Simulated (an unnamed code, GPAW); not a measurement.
**TiSeS (model structure): what the settings do to the optical spectrum**

How far do the settings move the optical read-outs of TiSeS (model structure)? The structure is a model built here, which may or may not match a known phase. The cell is first relaxed with the unnamed code.

Calculated with GPAW 26.7.0; DFT, revPBE, plane-wave PAW (GPAW data sets), scalar-relativistic, RPA, optical limit.

## Step 1: The starting structure

The cell holds 3 atoms: 1 Se, 1 Ti and 1 S. Its edges and angles: a = 3.417 Å, b = 3.417 Å, c = 29.722 Å, α = 90.0°, β = 90.0°, γ = 120.0°. The Se of the upper face replaced by S in a single layer of TiSe2. Vacuum lies along c. The height across the vacuum is the one that the program set for its solve, not the one typed.

As a file:

```cif
data_structure
_symmetry_space_group_name_H-M 'P 1'
_symmetry_Int_Tables_number 1
_cell_length_a 3.4167
_cell_length_b 3.4167
_cell_length_c 29.7220
_cell_angle_alpha 90.000
_cell_angle_beta 90.000
_cell_angle_gamma 120.000
_cell_volume 300.48
loop_
_atom_site_label
_atom_site_type_symbol
_atom_site_fract_x
_atom_site_fract_y
_atom_site_fract_z
_atom_site_occupancy
Se1 Se 0.66667 0.33333 0.27090 1
Ti2 Ti 0.33333 0.66667 0.32071 1
S3 S 0.00000 0.00000 0.37052 1
```

## Step 2: Relaxation

The structure was built or cut out here, so it is relaxed before any spectrum is computed.

This step: DFT, revPBE, plane-wave PAW, default files, scalar-relativistic, relaxation (unnamed code).

File input.yaml:

```yaml
crystal:
  lattice:
    - [3.41666, 0.0, 0.0]
    - [-1.70833, 2.95891436, 0.0]
    - [0.0, 0.0, 19.0644416]
  atoms:
    - { symbol: Se, position: [0.66666667, 0.33333333, 0.4223419] }
    - { symbol: Ti, position: [0.33333333, 0.66666667, 0.5] }
    - { symbol: S, position: [0.0, 0.0, 0.5776581] }
  periodic: [true, true, false]
kpoints:
  mp_grid: { grid: [8, 8, 1] }
scf:
  occupations: { method: fermi_dirac, width: 0.05 }
hamiltonian:
  xc: revpbe
output:
  forces: true
  stress: true
relax:
  f_tol: 0.02
  max_steps: 50
  cell: {}
```

Started as:

```console
$ dft run input.yaml --threads 1 --pin off --max-ram 4096MiB --backend cpu --events-out ev --progress --plain --runs-dir out
```

Numbers of over 12 decimals in the logs are rounded to 6 here.

Output:

```text
[...]
F+E_penalty+E_count = -8884.42299723 eV   max|allowed force component| = 6.724e-3 eV/Å   (the final SCF, on the basis selected at the relaxed cell)
  cell:  # Å, volume = 315.6873 Å³
    - [3.502063, 0.0, 0]
    - [-1.751032, 3.032876, 0]
    - [0, 0, 29.722033]
  atoms:
    - { symbol: Se, position: [0.666667, 0.333333, 0.269102] }
    - { symbol: Ti, position: [0.333333, 0.666667, 0.323964] }
    - { symbol: S, position: [0, 0.0, 0.369070] }
[key lines of the parts left out:]
SCF converged after 9 iterations
Free energy (F): -8884.422997 eV
Fermi energy:    -5.360744 eV
P = ½ c Tr σ = 0.0239 N/m
```

Run time: 32 s. Hardware: 1 thread of Arm Neoverse V1, shared host; peak memory 0.46 GiB.

With the open boundary the program solves in a cell lengthened to 29.7 Å along the normal; volumes below are of that cell.

Relaxation path:

```csv
step,energy less that of the first step (eV),largest force component (eV/Å),volume (Å³)
1,0.0000,2.0797,300.48
2,-0.1944,0.3269,312.35
3,-0.1990,0.1547,316.94
4,-0.2010,0.0069,315.69
5*,-0.2012,0.0067,315.69
```

Relaxation steps marked * repeat the geometry before them on a plane-wave basis chosen anew for their cell, so energy and pressure can jump there.

The run keeps the 6 symmetry operations that it works with, so distortions that break them were not tested.

```
cell as run  before  after  change
      a (Å)   3.417  3.502  +2.5 %
      b (Å)   3.417  3.502  +2.5 %
```

The atoms that moved most (Å, along periodic axes as changes of fractional coordinates times the final cell, across vacuum about the mean position):

```csv
atom,dx,dy,dz,length
Ti2,0.000,0.000,0.097,0.097
Se1,0.000,0.000,-0.053,0.053
S3,0.000,0.000,-0.043,0.043
```

The relaxed structure:

```cif
data_structure
_symmetry_space_group_name_H-M 'P 1'
_symmetry_Int_Tables_number 1
_cell_length_a 3.5021
_cell_length_b 3.5021
_cell_length_c 29.7220
_cell_angle_alpha 90.000
_cell_angle_beta 90.000
_cell_angle_gamma 120.000
_cell_volume 315.69
loop_
_atom_site_label
_atom_site_type_symbol
_atom_site_fract_x
_atom_site_fract_y
_atom_site_fract_z
_atom_site_occupancy
Se1 Se 0.66667 0.33333 0.26910 1
Ti2 Ti 0.33333 0.66667 0.32396 1
S3 S 0.00000 0.00000 0.36907 1
```

The relaxation ends with a largest force component of 0.0067 eV/Å.

## Step 3: Ground state

The self-consistent density comes first; it also tells whether there is a gap, which decides the occupations and the need for a Drude term.

This step: DFT, revPBE, plane-wave PAW (GPAW data sets), scalar-relativistic, ground state (GPAW 26.7.0).

The cell differs from the one that the last finished run ended in (c 29.722 → 19.064 Å).

File gs.py:

```python
from ase import Atoms
from ase.dft.bandgap import bandgap
from gpaw import GPAW, PW, FermiDirac

atoms = Atoms(['Se', 'Ti', 'S'],
              cell=[[3.50206318, 0.00000000, 0.00000000],
                    [-1.75103159, 3.03287568, 0.00000000],
                    [0.00000000, 0.00000000, 19.06444160]],
              scaled_positions=[[0.66666667, 0.33333333, 0.42207335],
                                [0.33333333, 0.66666667, 0.50760521],
                                [1.00000000, 1.00000000, 0.57792665]],
              pbc=[True, True, False])
atoms.calc = GPAW(mode=PW(500), xc='revPBE', kpts={'size': (7, 7, 1), 'gamma': True},
                  occupations=FermiDirac(0.05), maxiter=150, txt='gs.txt')
print('energy (eV)', atoms.get_potential_energy())
print('Fermi level (eV)', atoms.calc.get_fermi_level())
print('valence electrons', atoms.calc.get_number_of_electrons())
print('gap (eV)', bandgap(atoms.calc, output=None)[0])
print('direct gap (eV)', bandgap(atoms.calc, direct=True, output=None)[0])
atoms.calc.write('gs.gpw')
```

Started as:

```console
$ OMP_NUM_THREADS=1 python gs.py
```

Output:

```text
__  _  _
 | _ |_)|_||  |
 |__||  | ||/\| - 26.7.0

Versions:
  Python: 3.12.14
  ASE:    3.29.0
  Numpy:  2.5.5
  Scipy:  1.18.1
  Libxc:  7.0.0

Input parameters:
  mode=PW(ecut=500.0),
  kpts=MonkhorstPack(size=(7, 7, 1), gamma=True),
  maxiter=150,
  occupations=Occupations(name='fermi-dirac', width=0.05, fixmagmom=False),
  xc=XC(name='revPBE')

Diagonalizing LCAO Hamiltonian
Converting LCAO to pw mode

[...]
|          0 |       -59.739 |     2.000 |
|        ... |               |           |
|          2 |       -35.892 |     2.000 |
|          3 |       -35.892 |     2.000 |
[...]
|         17 |         2.811 |     0.000 |
|         18 |         3.212 |     0.000 |

No gap
No difference between direct/indirect transitions
vacuum-level: 3.524  # V

--- standard output ---
energy (eV) -17.021890
Fermi level (eV) -1.828613
valence electrons 24.0
gap (eV) 0.0
direct gap (eV) 0.0
[key lines of the parts left out:]
Converged in 14 steps
Free energy:     -17.026266
dipole moment: (-17.039242, 9.837626, -0.007121)  # |e|*Ang
```

Read-outs, printed or worked out from the files:

```
energy       : -17.02 eV
Fermi energy : -1.829 eV
electrons    : 24
```

There are states at the Fermi level within the smearing, so the occupations stay smeared and the carriers get a Drude term.

## Step 4: Bands for the response

At the fixed density, many empty bands are solved on the mesh of the response, since the spectrum sums over them.

This step: DFT, revPBE, plane-wave PAW (GPAW data sets), scalar-relativistic, bands at fixed density (GPAW 26.7.0).

File nscf.py:

```python
from ase.dft.bandgap import bandgap
from gpaw import GPAW, FermiDirac

calc = GPAW('gs.gpw').fixed_density(kpts={'size': (24, 24, 1), 'gamma': True}, nbands=54, convergence={'bands': 48},
                                    occupations=FermiDirac(0.05), txt='nscf.txt')
print('gap (eV)', bandgap(calc, output=None)[0])
print('direct gap (eV)', bandgap(calc, direct=True, output=None)[0])
print('top band over the Fermi level (eV)', min(calc.get_eigenvalues(kpt=k)[47] for k in range(len(calc.get_ibz_k_points()))) - calc.get_fermi_level())
calc.write('full.gpw', mode='all')
```

Started as:

```console
$ OMP_NUM_THREADS=1 python nscf.py
```

Output:

```text
Diagonalizing LCAO Hamiltonian
Converting LCAO to pw mode
convergence criteria:
- Maximum integral of absolute [eigenst]ate change: 4e-08 eV^2 / valence electron
maximum number of iterations: 150

SCF iterations
|iter     |      energy | eigst |  dens |
|iter:   1||             | +3.49 |       |
|iter:   2||             | +2.09 |       |
|iter:   3||             | +1.17 |       |
[...]
|iter:  14||             | -6.85 |       |
|iter:  15||             | -7.21 |       |
|iter:  16||             | -7.58c|       |
SCF steps: 16
  __  _  _
 | _ |_)|_||  |
 |__||  | ||/\| - 26.7.0

Versions:
  Python: 3.12.14
  ASE:    3.29.0
  Numpy:  2.5.5
  Scipy:  1.18.1
  Libxc:  7.0.0

Input parameters:
  mode=PW(ecut=500.0),
  convergence={'bands': 48},
  gpts=array([ 20,  20, 100]),
  kpts=MonkhorstPack(size=(24, 24, 1), gamma=True),
  maxiter=150,
  nbands=54,
  occupations=Occupations(name='fermi-dirac', width=0.05, fixmagmom=False),
  parallel={},
  xc=XC(name='revPBE')

--- standard output ---
gap (eV) 0.0
direct gap (eV) 0.0
top band over the Fermi level (eV) 17.224921
```

## Step 5: Dielectric function, RPA

Transitions between filled and empty bands, summed over the zone, give the optical response, so mesh, band count and broadening shape it.

The induced potential is part of this response.

This step: DFT, revPBE, plane-wave PAW (GPAW data sets), scalar-relativistic, RPA, optical limit (GPAW 26.7.0).

File df.py:

```python
from gpaw.response.df import DielectricFunction

df = DielectricFunction('full.gpw', frequencies={'type': 'nonlinear', 'domega0': 0.03, 'omega2': 8},
                        ecut=50,
                        eta=0.05,
                        nbands=48,
                        truncation='2D',
                        rate=0.2,
                        txt='df.txt')
for direction in ['x', 'z']:
    df.get_polarizability(xc='RPA', direction=direction, filename=f'df_{direction}.csv')
```

Started as:

```console
$ OMP_NUM_THREADS=1 python df.py
```

Output:

```text
Using integrator: PointIntegrator
NonLinearFrequencyDescriptor(from 0.000 to 79.533 eV, 519 points)
Nonperiodic BCs:  [False False  True]
Using integrator: PointIntegrator
NonLinearFrequencyDescriptor(from 0.000 to 79.533 eV, 519 points)
Nonperiodic BCs:  [False False  True]
Using integrator: PointIntegrator

Calculating chi0 body with:
    Ground state adapter containing:
    Number of spins: 1
    Number of kpoints: 576
    Number of irreducible kpoints: 61
    Number of completely occupied states: 10
    Number of partially occupied states: 14

[...]
Integral kind: spectral function wings

Calculating drude chi0 with:
    Number of frequency points:519
    Plasma frequency decay rate: 0.2 eV

    Ground state adapter containing:
    Number of spins: 1
    Number of kpoints: 576
    Number of irreducible kpoints: 61
    Number of completely occupied states: 10
    Number of partially occupied states: 14

Symmetries of q_c:
    Direct symmetries (Uq -> q): 6
    Indirect symmetries (TUq -> q): 6
In total 12 allowed symmetries.

61 groups of equivalent kpoints. 89.409722% reduction.

Integral kind: intraband
Plasma frequency:
[[1.17+0.j 0.  -0.j 0.  -0.j]
 [0.  -0.j 1.17+0.j 0.  -0.j]
 [0.  -0.j 0.  -0.j 0.  +0.j]]
```

The absorbance of the free sheet, E ∥ x has structure finer than the step of the table below, so its rows give means over 0.5 eV, whole bins alone (the curve runs from 0.619 to 17.2 eV). Peaks (eV: height): 1.31: 13.6, 1.49: 14.7, 3.81: 13.4, 4.24: 12.0, 5.42: 10.3, 8.96: 10.4, 10.10: 11.5.

Sum at mesh points, not converged in k. The absorbance of the free sheet, E ∥ x by photon energy; means over each step:

```
photon energy (eV)  absorbance of the free sheet, E ∥ x (%)
               1.0                                     5.87
               1.5                                     9.54
               2.0                                     4.06
               2.5                                     4.96
               3.0                                     5.55
               3.5                                     8.70
               4.0                                     11.6
               4.5                                     11.5
               5.0                                     8.63
               5.5                                     7.91
               6.0                                     5.20
               6.5                                     3.63
               7.0                                     3.32
               7.5                                     6.25
               8.0                                     5.11
               8.5                                     6.91
               9.0                                     9.12
               9.5                                     8.80
              10.0                                     10.0
              10.5                                     9.38
              11.0                                     7.32
              11.5                                     6.53
              12.0                                     6.53
              12.5                                     7.04
              13.0                                     5.92
              13.5                                     6.07
              14.0                                     6.39
              14.5                                     5.59
              15.0                                     5.23
              15.5                                     4.08
              16.0                                     3.69
              16.5                                     4.78
```

## Step 6: Carrier damping, 0.01 eV

The carriers' scattering rate is a typed number in the Drude term.

Changes to df.py since step 5:

```diff
@@ -7,5 +7,5 @@
                         truncation='2D',
-                        rate=0.2,
+                        rate=0.01,
                         txt='df.txt')
-for direction in ['x', 'z']:
+for direction in ['x']:
     df.get_polarizability(xc='RPA', direction=direction, filename=f'df_{direction}.csv')
```

Started as:

```console
$ OMP_NUM_THREADS=1 python df.py
```

Output:

```text
Using integrator: PointIntegrator
NonLinearFrequencyDescriptor(from 0.000 to 79.533 eV, 519 points)
Nonperiodic BCs:  [False False  True]
Using integrator: PointIntegrator
NonLinearFrequencyDescriptor(from 0.000 to 79.533 eV, 519 points)
Nonperiodic BCs:  [False False  True]
Using integrator: PointIntegrator

Calculating chi0 body with:
    Ground state adapter containing:
    Number of spins: 1
    Number of kpoints: 576
    Number of irreducible kpoints: 61
    Number of completely occupied states: 10
    Number of partially occupied states: 14

[...]
Integral kind: spectral function wings

Calculating drude chi0 with:
    Number of frequency points:519
    Plasma frequency decay rate: 0.01 eV

    Ground state adapter containing:
    Number of spins: 1
    Number of kpoints: 576
    Number of irreducible kpoints: 61
    Number of completely occupied states: 10
    Number of partially occupied states: 14

Symmetries of q_c:
    Direct symmetries (Uq -> q): 6
    Indirect symmetries (TUq -> q): 6
In total 12 allowed symmetries.

61 groups of equivalent kpoints. 89.409722% reduction.

Integral kind: intraband
Plasma frequency:
[[1.17+0.j 0.  -0.j 0.  -0.j]
 [0.  -0.j 1.17+0.j 0.  -0.j]
 [0.  -0.j 0.  -0.j 0.  +0.j]]
```

The absorbance of the free sheet has structure finer than the step of the table below, so its rows give means over 0.5 eV, whole bins alone (the curve runs from 0.619 to 17.2 eV). Peaks (eV: height): base run 1.31: 13.6, 1.49: 14.7, 3.81: 13.4, 4.24: 12.0, 5.42: 10.3, 8.96: 10.4, 10.10: 11.5; carrier damping, 0.01 eV 1.31: 13.4, 1.49: 14.5, 3.81: 13.4, 4.24: 12.0, 5.42: 10.3, 8.96: 10.4, 10.10: 11.5.

The runs together. The absorbance of the free sheet by photon energy; means over each step:

```csv
photon energy (eV),base run (%),"carrier damping, 0.01 eV (%)"
1.0,5.87,5.44
1.5,9.54,9.36
2.0,4.06,3.94
2.5,4.96,4.88
3.0,5.55,5.50
3.5,8.70,8.67
4.0,11.6,11.6
4.5,11.5,11.5
5.0,8.63,8.61
5.5,7.91,7.89
6.0,5.20,5.19
6.5,3.63,3.62
7.0,3.32,3.31
7.5,6.25,6.24
8.0,5.11,5.10
8.5,6.91,6.90
9.0,9.12,9.12
9.5,8.80,8.80
10.0,10.0,10.0
10.5,9.38,9.38
11.0,7.32,7.31
11.5,6.53,6.53
12.0,6.53,6.52
12.5,7.04,7.04
13.0,5.92,5.92
13.5,6.07,6.07
14.0,6.39,6.38
14.5,5.59,5.59
15.0,5.23,5.23
15.5,4.08,4.08
16.0,3.69,3.69
16.5,4.78,4.78
```

[end of part 1 of 2]

[Machine, clock and banner lines and Python warnings are left out of the logs.]

[Logs are printed without paths, hosts, clocks, repeated set-up lines and the standing remarks that a program may print on its own settings, such as how far it seeks lower states.]

[Hosts, paths, dates, database ids (printed as entryN), source tags and the programs' standing remarks are cut or masked in the printed files.]
